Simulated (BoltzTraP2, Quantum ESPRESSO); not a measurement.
# Carriers in GaSb, part 3 of 5

How do electrons and holes move in GaSb? Find the band edges, their curvature and the transport coefficients against doping.

Quantum ESPRESSO 7.5; DFT PBE, scalar-relativistic, plane waves, PseudoDojo norm-conserving pseudopotentials.

So far. Step 2 (A first look on a coarse mesh): The cell starts compressed (2.4 GPa), and the mesh shows no gap. Step 3 (Ground state): The run ends at a pressure of 2.31 GPa.

The database entry behind the starting cell differs from later determinations by our own check (about 0.4 % long), so it need not match the best structure at ambient conditions.

### 4. Bands over the whole zone

Transport needs the bands over the whole zone. They are solved at fixed density on 18×18×18 points, with empty bands.

File nscf.in:

```
&control
  verbosity = 'high'
   calculation = 'nscf'
   prefix = 'x'
   outdir = './tmp'
   pseudo_dir = './pseudo'
/
&system
  nbnd = 22
   ibrav = 0
   nat = 2
   ntyp = 2
   ecutwfc = 80.0
   occupations = 'smearing'
   smearing = 'mv'
   degauss = 0.02
/
&electrons
  diago_full_acc = .true.
  diago_thr_init = 1.0d-9
   conv_thr = 1.0d-12
   mixing_beta = 0.7
   electron_maxstep = 100
/
ATOMIC_SPECIES
 Ga     69.7230  Ga.upf
 Sb    121.7600  Sb.upf
CELL_PARAMETERS angstrom
     0.000000000    3.059000000    3.059000000
     3.059000000    0.000000000    3.059000000
     3.059000000    3.059000000    0.000000000
ATOMIC_POSITIONS crystal
 Ga     0.000000000   0.000000000   0.000000000
 Sb     0.750000000   0.750000000   0.750000000
K_POINTS automatic
 18 18 18 0 0 0
```

Started as:

```sh
OMP_NUM_THREADS=1 mpirun -n 8 pw.x -nk 8 -in nscf.in > nscf.out
```

Output:

```text
[banner, memory and clock lines left out]
Program PWSCF v.7.5

     Atomic positions and unit cell read from directory:
     ./tmp/x.save/

     Message from routine setup:
     using ibrav=0 with symmetry is DISCOURAGED, use correct ibrav instead

     G-vector sticks info

     bravais-lattice index     =            0
     lattice parameter (alat)  =       8.1751  a.u.
     unit-cell volume          =     386.3359 (a.u.)^3
     number of atoms/cell      =            2
     number of atomic types    =            2
     number of electrons       =        28.00
     number of Kohn-Sham states=           22
     kinetic-energy cutoff     =      80.0000  Ry
     charge density cutoff     =     320.0000  Ry
     Exchange-correlation= PBE
                           (   1   4   3   4   0   0   0)

     celldm(1)=   8.175105  celldm(2)=   0.000000  celldm(3)=   0.000000
     celldm(4)=   0.000000  celldm(5)=   0.000000  celldm(6)=   0.000000

     crystal axes: (cart. coord. in units of alat)
               a(1) = (   0.000000   0.707107   0.707107 )
               a(2) = (   0.707107   0.000000   0.707107 )
               a(3) = (   0.707107   0.707107   0.000000 )

     reciprocal axes: (cart. coord. in units 2 pi/alat)
               b(1) = ( -0.707107  0.707107  0.707107 )
               b(2) = (  0.707107 -0.707107  0.707107 )
               b(3) = (  0.707107  0.707107 -0.707107 )

     PseudoPot. # 1 for Ga read from file:
     ./pseudo/Ga.upf
     Pseudo is Norm-conserving + core correction, Zval = 13.0
     Using radial grid of 1902 points,  6 beta functions with:
                l(1) =   0
                l(2) =   0
                l(3) =   1
                l(4) =   1
                l(5) =   2
                l(6) =   2

     PseudoPot. # 2 for Sb read from file:
     ./pseudo/Sb.upf
     Pseudo is Norm-conserving + core correction, Zval = 15.0
     Using radial grid of 1434 points,  6 beta functions with:
                l(1) =   0
                l(2) =   0
                l(3) =   1
                l(4) =   1
                l(5) =   2
                l(6) =   2

     atomic species   valence    mass     pseudopotential
     Ga               13.00    69.72300     Ga( 1.00)
     Sb               15.00   121.76000     Sb( 1.00)

     24 Sym. Ops. (no inversion) found

   Cartesian axes

     site n.     atom                  positions (alat units)
         1        Ga     tau(   1) = (   0.0000000   0.0000000   0.0000000  )
         2        Sb     tau(   2) = (   1.0606602   1.0606602   1.0606602  )

   Crystallographic axes

     site n.     atom                  positions (cryst. coord.)
         1        Ga     tau(   1) = (  0.0000000  0.0000000  0.0000000  )
         2        Sb     tau(   2) = (  0.7500000  0.7500000  0.7500000  )

     number of k points=   195  Marzari-Vanderbilt smearing, width (Ry)=  0.0200
                       cart. coord. in units 2pi/alat
        k(    1) = (   0.0000000   0.0000000   0.0000000), wk =   0.0003429
        k(    2) = (   0.0392837   0.0392837  -0.0392837), wk =   0.0027435
        k(    3) = (   0.0785674   0.0785674  -0.0785674), wk =   0.0027435
        k(    4) = (   0.1178511   0.1178511  -0.1178511), wk =   0.0027435
        k(    5) = (   0.1571348   0.1571348  -0.1571348), wk =   0.0027435
        k(    6) = (   0.1964186   0.1964186  -0.1964186), wk =   0.0027435
        [...]

                       cryst. coord.
        k(    1) = (   0.0000000   0.0000000   0.0000000), wk =   0.0003429
        k(    2) = (  -0.0000000  -0.0000000   0.0555556), wk =   0.0027435
        k(    3) = (  -0.0000000  -0.0000000   0.1111111), wk =   0.0027435
        k(    4) = (   0.0000000   0.0000000   0.1666667), wk =   0.0027435
        k(    5) = (  -0.0000000  -0.0000000   0.2222222), wk =   0.0027435
        k(    6) = (  -0.0000000  -0.0000000   0.2777778), wk =   0.0027435
        [...]

     Dense  grid:    37461 G-vectors     FFT dimensions: (  48,  48,  48)

     Dynamical RAM for                 wfc:       1.57 MB

     Dynamical RAM for     wfc (w. buffer):       1.57 MB

     Dynamical RAM for           str. fact:       1.14 MB

     Dynamical RAM for           local pot:       0.00 MB

     Dynamical RAM for          nlocal pot:       2.56 MB

     Dynamical RAM for                qrad:       2.87 MB

     Dynamical RAM for          rho,v,vnew:       4.25 MB

     Dynamical RAM for           G-vectors:       2.43 MB

     Dynamical RAM for          h,s,v(r/c):       0.09 MB

     Dynamical RAM for          <psi|beta>:       0.01 MB

     Dynamical RAM for                 psi:       3.13 MB

     Dynamical RAM for                hpsi:       3.13 MB

     Dynamical RAM for      wfcinit/wfcrot:       3.15 MB

     The potential is recalculated from file :
     ./tmp/x.save/charge-density

     Starting wfcs are   18 randomized atomic wfcs +    4 random wfcs

     Band Structure Calculation
     Davidson diagonalization with overlap

     Computing kpt #:     1  of    25 on this pool

     Computing kpt #:     2  of    25 on this pool

     Computing kpt #:     3  of    25 on this pool

     Computing kpt #:     4  of    25 on this pool

     Computing kpt #:     5  of    25 on this pool

     Computing kpt #:     6  of    25 on this pool

     Computing kpt #:     7  of    25 on this pool

     Computing kpt #:     8  of    25 on this pool

     Computing kpt #:     9  of    25 on this pool

     Computing kpt #:    10  of    25 on this pool

     Computing kpt #:    11  of    25 on this pool

     Computing kpt #:    12  of    25 on this pool

     Computing kpt #:    13  of    25 on this pool

     Computing kpt #:    14  of    25 on this pool

     Computing kpt #:    15  of    25 on this pool

     Computing kpt #:    16  of    25 on this pool

     Computing kpt #:    17  of    25 on this pool

     Computing kpt #:    18  of    25 on this pool

     Computing kpt #:    19  of    25 on this pool

     Computing kpt #:    20  of    25 on this pool

     Computing kpt #:    21  of    25 on this pool

     Computing kpt #:    22  of    25 on this pool

     Computing kpt #:    23  of    25 on this pool

     Computing kpt #:    24  of    25 on this pool

     Computing kpt #:    25  of    25 on this pool

     ethr =  1.00E-09,  avg # of iterations = 50.3

     End of band structure calculation

          k = 0.0000 0.0000 0.0000 (  4645 PWs)   bands (ev):

   -20.5051 -20.5051 -20.5051 -20.4870 -20.4870  -6.6975  -6.6975  -6.6975
    -6.6486  -6.6486  -3.1561   8.3211   8.3211   8.3211   8.3606  11.1187
    11.1187  11.1187  14.1706  17.0783  17.0783  17.9050

          k = 0.0393 0.0393-0.0393 (  4663 PWs)   bands (ev):

   -20.5050 -20.5050 -20.5050 -20.4869 -20.4869  -6.6983  -6.6971  -6.6971
    -6.6487  -6.6487  -3.1243   7.4770   8.2641   8.2641   9.0158  11.1975
    11.1975  11.2215  14.3601  16.7508  16.7508  17.7434

          k = 0.0786 0.0786-0.0786 (  4678 PWs)   bands (ev):

   -20.5050 -20.5047 -20.5047 -20.4869 -20.4869  -6.7008  -6.6959  -6.6959
    -6.6488  -6.6488  -3.0296   6.5494   8.1155   8.1155   9.3376  11.4023
    11.4023  11.6151  14.8538  16.3190  16.3190  17.4277

          k = 0.1179 0.1179-0.1179 (  4699 PWs)   bands (ev):

   -20.5049 -20.5044 -20.5044 -20.4868 -20.4868  -6.7046  -6.6943  -6.6943
    -6.6490  -6.6490  -2.8746   5.6201   7.9209   7.9209   9.3434  11.6609
    11.6609  12.2907  15.4137  16.0296  16.0296  17.2782

     [... levels at further points cut ...]
          k =-0.7071 0.3143-0.0000 (  4664 PWs)   bands (ev):

   -20.5047 -20.5025 -20.4992 -20.4875 -20.4850  -6.7371  -6.6787  -6.6742
    -6.6547  -6.6490  -0.6707   1.6538   5.0010   5.2165  11.7851  12.1624
    13.2844  13.3600  18.2978  18.5687  19.8132  19.8779

     the Fermi energy is     8.6638 ev
     (compare with:     8.3668 eV, computed in scf)

     XML data file, pseudopotentials, collected wavefunctions
```

It took 40 s on 8 MPI ranks of Arm Neoverse V2, shared host; peak memory 0.08 GiB; 5.3 min of CPU time.

This step gave:

```yaml
gap_on_the_band_mesh: 0.0395 eV
```

### 5. Search between mesh points

An extremum need not lie on a mesh point. Small steps around each candidate give slope and curvature, and a Newton step moves towards the true extremum.

File bands.in:

```
&control
  verbosity = 'high'
   calculation = 'bands'
   prefix = 'x'
   outdir = './tmp'
   pseudo_dir = './pseudo'
/
&system
  nbnd = 22
   ibrav = 0
   nat = 2
   ntyp = 2
   ecutwfc = 80.0
   occupations = 'smearing'
   smearing = 'mv'
   degauss = 0.02
/
&electrons
  diago_full_acc = .true.
  diago_thr_init = 1.0d-9
   conv_thr = 1.0d-12
   mixing_beta = 0.7
   electron_maxstep = 100
/
ATOMIC_SPECIES
 Ga     69.7230  Ga.upf
 Sb    121.7600  Sb.upf
CELL_PARAMETERS angstrom
     0.000000000    3.059000000    3.059000000
     3.059000000    0.000000000    3.059000000
     3.059000000    3.059000000    0.000000000
ATOMIC_POSITIONS crystal
 Ga     0.000000000   0.000000000   0.000000000
 Sb     0.750000000   0.750000000   0.750000000
K_POINTS crystal
 19
   0.000000000  0.444444444  0.444444444 1
   0.000000000  0.468500706  0.468500706 1
   0.024056261  0.444444444  0.468500706 1
   0.024056261  0.468500706  0.444444444 1
   0.017010345  0.461454790  0.478465135 1
  -0.017010345  0.461454790  0.444444444 1
   0.017010345  0.478465135  0.461454790 1
  -0.017010345  0.444444444  0.461454790 1
   0.034020691  0.461454790  0.461454790 1
   0.000000000  0.427434099  0.461454790 1
   0.000000000  0.420388183  0.420388183 1
  -0.024056261  0.444444444  0.420388183 1
  -0.024056261  0.420388183  0.444444444 1
  -0.017010345  0.427434099  0.410423754 1
   0.017010345  0.427434099  0.444444444 1
  -0.017010345  0.410423754  0.427434099 1
   0.017010345  0.444444444  0.427434099 1
  -0.034020691  0.427434099  0.427434099 1
   0.000000000  0.461454790  0.427434099 1
```

Started as:

```sh
OMP_NUM_THREADS=1 mpirun -n 8 pw.x -nk 8 -in bands.in > bands.out
```

Output:

```text
[banner, memory and clock lines left out]
Program PWSCF v.7.5

     Atomic positions and unit cell read from directory:
     ./tmp/x.save/

     Message from routine setup:
     using ibrav=0 with symmetry is DISCOURAGED, use correct ibrav instead

     G-vector sticks info

     bravais-lattice index     =            0
     lattice parameter (alat)  =       8.1751  a.u.
     unit-cell volume          =     386.3359 (a.u.)^3
     number of atoms/cell      =            2
     number of atomic types    =            2
     number of electrons       =        28.00
     number of Kohn-Sham states=           22
     kinetic-energy cutoff     =      80.0000  Ry
     charge density cutoff     =     320.0000  Ry
     Exchange-correlation= PBE
                           (   1   4   3   4   0   0   0)

     celldm(1)=   8.175105  celldm(2)=   0.000000  celldm(3)=   0.000000
     celldm(4)=   0.000000  celldm(5)=   0.000000  celldm(6)=   0.000000

     crystal axes: (cart. coord. in units of alat)
               a(1) = (   0.000000   0.707107   0.707107 )
               a(2) = (   0.707107   0.000000   0.707107 )
               a(3) = (   0.707107   0.707107   0.000000 )

     reciprocal axes: (cart. coord. in units 2 pi/alat)
               b(1) = ( -0.707107  0.707107  0.707107 )
               b(2) = (  0.707107 -0.707107  0.707107 )
               b(3) = (  0.707107  0.707107 -0.707107 )

     PseudoPot. # 1 for Ga read from file:
     ./pseudo/Ga.upf
     Pseudo is Norm-conserving + core correction, Zval = 13.0
     Using radial grid of 1902 points,  6 beta functions with:
                l(1) =   0
                l(2) =   0
                l(3) =   1
                l(4) =   1
                l(5) =   2
                l(6) =   2

     PseudoPot. # 2 for Sb read from file:
     ./pseudo/Sb.upf
     Pseudo is Norm-conserving + core correction, Zval = 15.0
     Using radial grid of 1434 points,  6 beta functions with:
                l(1) =   0
                l(2) =   0
                l(3) =   1
                l(4) =   1
                l(5) =   2
                l(6) =   2

     atomic species   valence    mass     pseudopotential
     Ga               13.00    69.72300     Ga( 1.00)
     Sb               15.00   121.76000     Sb( 1.00)

     24 Sym. Ops. (no inversion) found

   Cartesian axes

     site n.     atom                  positions (alat units)
         1        Ga     tau(   1) = (   0.0000000   0.0000000   0.0000000  )
         2        Sb     tau(   2) = (   1.0606602   1.0606602   1.0606602  )

   Crystallographic axes

     site n.     atom                  positions (cryst. coord.)
         1        Ga     tau(   1) = (  0.0000000  0.0000000  0.0000000  )
         2        Sb     tau(   2) = (  0.7500000  0.7500000  0.7500000  )

     number of k points=    19  Marzari-Vanderbilt smearing, width (Ry)=  0.0200
                       cart. coord. in units 2pi/alat
        k(    1) = (   0.6285394   0.0000000  -0.0000000), wk =   0.1052632
        k(    2) = (   0.6625601  -0.0000000   0.0000000), wk =   0.1052632
        k(    3) = (   0.6285394   0.0340207  -0.0000000), wk =   0.1052632
        k(    4) = (   0.6285394  -0.0000000   0.0340207), wk =   0.1052632
        k(    5) = (   0.6525956   0.0240563   0.0000000), wk =   0.1052632
        k(    6) = (   0.6525956  -0.0240563   0.0000000), wk =   0.1052632
        [...]

                       cryst. coord.
        k(    1) = (  -0.0000000   0.4444444   0.4444444), wk =   0.1052632
        k(    2) = (  -0.0000000   0.4685007   0.4685007), wk =   0.1052632
        k(    3) = (   0.0240563   0.4444444   0.4685007), wk =   0.1052632
        k(    4) = (   0.0240563   0.4685007   0.4444444), wk =   0.1052632
        k(    5) = (   0.0170103   0.4614548   0.4784651), wk =   0.1052632
        k(    6) = (  -0.0170103   0.4614548   0.4444444), wk =   0.1052632
        [...]

     Dense  grid:    37461 G-vectors     FFT dimensions: (  48,  48,  48)

     Dynamical RAM for                 wfc:       1.57 MB

     Dynamical RAM for     wfc (w. buffer):       1.57 MB

     Dynamical RAM for           str. fact:       1.14 MB

     Dynamical RAM for           local pot:       0.00 MB

     Dynamical RAM for          nlocal pot:       2.56 MB

     Dynamical RAM for                qrad:       2.87 MB

     Dynamical RAM for          rho,v,vnew:       4.25 MB

     Dynamical RAM for           G-vectors:       2.43 MB

     Dynamical RAM for          h,s,v(r/c):       0.09 MB

     Dynamical RAM for          <psi|beta>:       0.01 MB

     Dynamical RAM for                 psi:       3.13 MB

     Dynamical RAM for                hpsi:       3.13 MB

     Dynamical RAM for      wfcinit/wfcrot:       3.15 MB

     The potential is recalculated from file :
     ./tmp/x.save/charge-density

     Starting wfcs are   18 randomized atomic wfcs +    4 random wfcs

     Band Structure Calculation
     Davidson diagonalization with overlap

     Computing kpt #:     1  of     3 on this pool

     Computing kpt #:     2  of     3 on this pool

     Computing kpt #:     3  of     3 on this pool

     ethr =  1.00E-09,  avg # of iterations = 61.4

     End of band structure calculation

          k = 0.6285 0.0000-0.0000 (  4680 PWs)   bands (ev):

   -20.5080 -20.4993 -20.4993 -20.4886 -20.4840  -6.7419  -6.6722  -6.6722
    -6.6608  -6.6457  -0.8917   1.7606   5.8021   5.8021   9.2097   9.7237
    16.7208  16.7208  17.8333  19.5543  19.7855  19.8945

          k = 0.6626-0.0000 0.0000 (  4696 PWs)   bands (ev):

   -20.5080 -20.4992 -20.4992 -20.4886 -20.4839  -6.7427  -6.6717  -6.6717
    -6.6611  -6.6456  -0.7745   1.6048   5.7705   5.7705   9.2260   9.6341
    16.9416  16.9416  18.1761  19.3674  19.8930  20.0739

          k = 0.6285 0.0340-0.0000 (  4680 PWs)   bands (ev):

   -20.5079 -20.4994 -20.4993 -20.4886 -20.4840  -6.7418  -6.6724  -6.6723
    -6.6607  -6.6458  -0.8896   1.7613   5.7773   5.7899   9.2553   9.7613
    16.5503  16.7042  17.9296  19.3746  19.7712  19.8914

          k = 0.6285-0.0000 0.0340 (  4680 PWs)   bands (ev):

   -20.5079 -20.4994 -20.4993 -20.4886 -20.4840  -6.7418  -6.6724  -6.6723
    -6.6607  -6.6458  -0.8896   1.7613   5.7773   5.7899   9.2553   9.7613
    16.5503  16.7042  17.9296  19.3746  19.7712  19.8914

     [... levels at further points cut ...]
          k = 0.6285-0.0241 0.0241 (  4685 PWs)   bands (ev):

   -20.5079 -20.4994 -20.4994 -20.4886 -20.4840  -6.7418  -6.6724  -6.6723
    -6.6607  -6.6458  -0.8896   1.7613   5.7585   5.8093   9.2527   9.7634
    16.5889  16.6627  17.9310  19.3949  19.7530  19.8913

     XML data file, pseudopotentials, collected wavefunctions
```

The job ended after 5.3 s (8 MPI ranks; peak memory 0.08 GiB; 42 s of CPU time).

### 6. Locating the extrema

File bands.in:

```
&control
  verbosity = 'high'
   calculation = 'bands'
   prefix = 'x'
   outdir = './tmp'
   pseudo_dir = './pseudo'
/
&system
  nbnd = 22
   ibrav = 0
   nat = 2
   ntyp = 2
   ecutwfc = 80.0
   occupations = 'smearing'
   smearing = 'mv'
   degauss = 0.02
/
&electrons
  diago_full_acc = .true.
  diago_thr_init = 1.0d-9
   conv_thr = 1.0d-12
   mixing_beta = 0.7
   electron_maxstep = 100
/
ATOMIC_SPECIES
 Ga     69.7230  Ga.upf
 Sb    121.7600  Sb.upf
CELL_PARAMETERS angstrom
     0.000000000    3.059000000    3.059000000
     3.059000000    0.000000000    3.059000000
     3.059000000    3.059000000    0.000000000
ATOMIC_POSITIONS crystal
 Ga     0.000000000   0.000000000   0.000000000
 Sb     0.750000000   0.750000000   0.750000000
K_POINTS crystal
 19
   0.000000000  0.411568628  0.411568628 1
   0.000000000  0.419587381  0.419587381 1
   0.008018754  0.411568628  0.419587381 1
   0.008018754  0.419587381  0.411568628 1
   0.005670115  0.417238743  0.422908858 1
  -0.005670115  0.417238743  0.411568628 1
   0.005670115  0.422908858  0.417238743 1
  -0.005670115  0.411568628  0.417238743 1
   0.011340230  0.417238743  0.417238743 1
   0.000000000  0.405898513  0.417238743 1
   0.000000000  0.403549874  0.403549874 1
  -0.008018754  0.411568628  0.403549874 1
  -0.008018754  0.403549874  0.411568628 1
  -0.005670115  0.405898513  0.400228397 1
   0.005670115  0.405898513  0.411568628 1
  -0.005670115  0.400228397  0.405898513 1
   0.005670115  0.411568628  0.405898513 1
  -0.011340230  0.405898513  0.405898513 1
   0.000000000  0.417238743  0.405898513 1
```

Output:

```text
[banner, memory and clock lines left out]
Program PWSCF v.7.5

     Atomic positions and unit cell read from directory:
     ./tmp/x.save/

     Message from routine setup:
     using ibrav=0 with symmetry is DISCOURAGED, use correct ibrav instead

     G-vector sticks info

     bravais-lattice index     =            0
     lattice parameter (alat)  =       8.1751  a.u.
     unit-cell volume          =     386.3359 (a.u.)^3
     number of atoms/cell      =            2
     number of atomic types    =            2
     number of electrons       =        28.00
[...]
k = 0.5820 0.0113 0.0000 (  4684 PWs)   bands (ev):

[...]
16.2870  16.3111  17.3215  19.4008  19.6648  19.8907

          k = 0.5820 0.0000 0.0113 (  4684 PWs)   bands (ev):

[...]
16.2870  16.3111  17.3215  19.4008  19.6648  19.8907

     [... levels at further points cut ...]
          k = 0.5820-0.0080 0.0080 (  4686 PWs)   bands (ev):

   -20.5078 -20.4996 -20.4996 -20.4885 -20.4841  -6.7401  -6.6735  -6.6734
    -6.6601  -6.6458  -1.1118   2.0680   5.8684   5.8740   9.2065   9.9000
    16.2924  16.3057  17.3216  19.4008  19.6649  19.8905

     XML data file, pseudopotentials, collected wavefunctions
```

Elapsed: 4.6 s, on 8 MPI ranks; peak memory 0.08 GiB; 36 s of CPU time.

[end of part 3 of 5]

[Launcher and loader lines and one remark on files are left out of these logs.]

[Logs are printed without paths, hosts, clocks, repeated set-up lines and the standing remarks that a program may print on its own settings, such as how far it seeks lower states.]

[Hosts, paths, dates, database ids (printed as entryN), source tags and the programs' standing remarks are cut or masked in the printed files.]
